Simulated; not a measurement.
Consider PbO (model structure).

The cell holds 4 atoms: 2 Pb and 2 O. Cell: a = 3.754 Å, b = 3.582 Å, c = 17.740 Å, α = 90.0°, β = 90.0°, γ = 90.0°. All Sn replaced by Pb in a single layer of SnO. Vacuum lies along c.

```xyz
4
Lattice="3.7537 0.0000 0.0000 0.0000 3.5824 0.0000 0.0000 0.0000 17.7400" Properties=species:S:1:pos:R:3
Pb   -0.1939    0.0000   10.2375
Pb    1.6830    1.7912    7.5025
O     1.2310    1.7912    9.7021
O     3.1079    0.0000    8.0379
```

Level of theory: DFT, PBE, plane-wave PAW, default files, scalar-relativistic, independent-particle optical response without local fields. Settings: response mesh 12×14×1, line width 0.1 eV, cutoff 420 eV, fixed occupations, geometry relaxed. Values taken over the cell's volume include its vacuum. Excitons and phonon-assisted transitions are missing, and so are local fields; PBE gaps are as a rule too small, which pulls the onset down and the polarisability up, while the missing spin-orbit coupling works the other way with such heavy atoms.

Give the absorbance of the free sheet against photon energy at this level of theory.

Light drives vertical transitions, so the absorption sets in only above the least direct gap, 2.58 eV, apart from the broadening. The most distinct maxima of the absorbance of the free sheet (E ∥ x) lie at 3.70, 4.60, 5.65, 7.20 and 10.05 eV, the highest at 3.7 eV. It passes 3 % of its top at 2.5 eV.

The absorbance of the free sheet has structure finer than the step of the table below, so its rows give means over 0.25 eV, whole bins alone (the curve runs from 0 to 12 eV). Peaks (eV: height): E ∥ x 3.700: 14.6, 4.600: 9.07, 5.650: 14.1, 7.200: 12.0, 10.050: 9.34; E ∥ y 3.700: 16.5, 5.650: 16.0, 6.800: 13.6, 7.650: 11.4, 10.100: 9.27.

Absorbance of the free sheet against photon energy; means over each step:

```tsv
photon energy (eV)	E ∥ x (%)	E ∥ y (%)
2.00	0	0
2.25	0.00151	1.7e-5
2.50	1.11	0.0378
2.75	4.51	1.87
3.00	4.87	6.42
3.25	5.76	7.59
3.50	8.60	10.4
3.75	13.4	15.3
4.00	9.96	11.5
4.25	7.10	9.53
4.50	8.27	10.3
4.75	7.92	9.76
5.00	6.22	7.23
5.25	7.65	7.80
5.50	11.2	11.7
5.75	12.9	13.2
6.00	6.68	6.05
6.25	6.63	7.98
6.50	9.55	10.6
6.75	9.72	12.9
7.00	10.3	12.3
7.25	11.4	9.17
7.50	11.3	10.3
7.75	8.52	10.8
8.00	6.45	9.99
8.25	6.11	8.97
8.50	6.25	8.01
8.75	6.61	6.96
9.00	4.82	3.65
9.25	5.97	3.51
9.50	6.38	5.42
9.75	6.79	7.12
10.00	8.55	8.21
10.25	7.45	7.84
10.50	6.62	6.46
10.75	6.09	5.78
11.00	3.98	4.75
11.25	4.00	3.61
11.50	5.02	4.12
11.75	5.08	3.96
```

Run time: 46 s on 4 threads of AMD EPYC 7R43 (Zen 3), shared host (SCF and optical response, PBE, PbO, 4 atoms, k-mesh 7×8×1, cutoff 420 eV, dense mesh 12×14×1).

[Logs are printed without paths, hosts, clocks, repeated set-up lines and the standing remarks that a program may print on its own settings, such as how far it seeks lower states.]

[Hosts, paths, dates, database ids (printed as entryN), source tags and the programs' standing remarks are cut or masked in the printed files.]
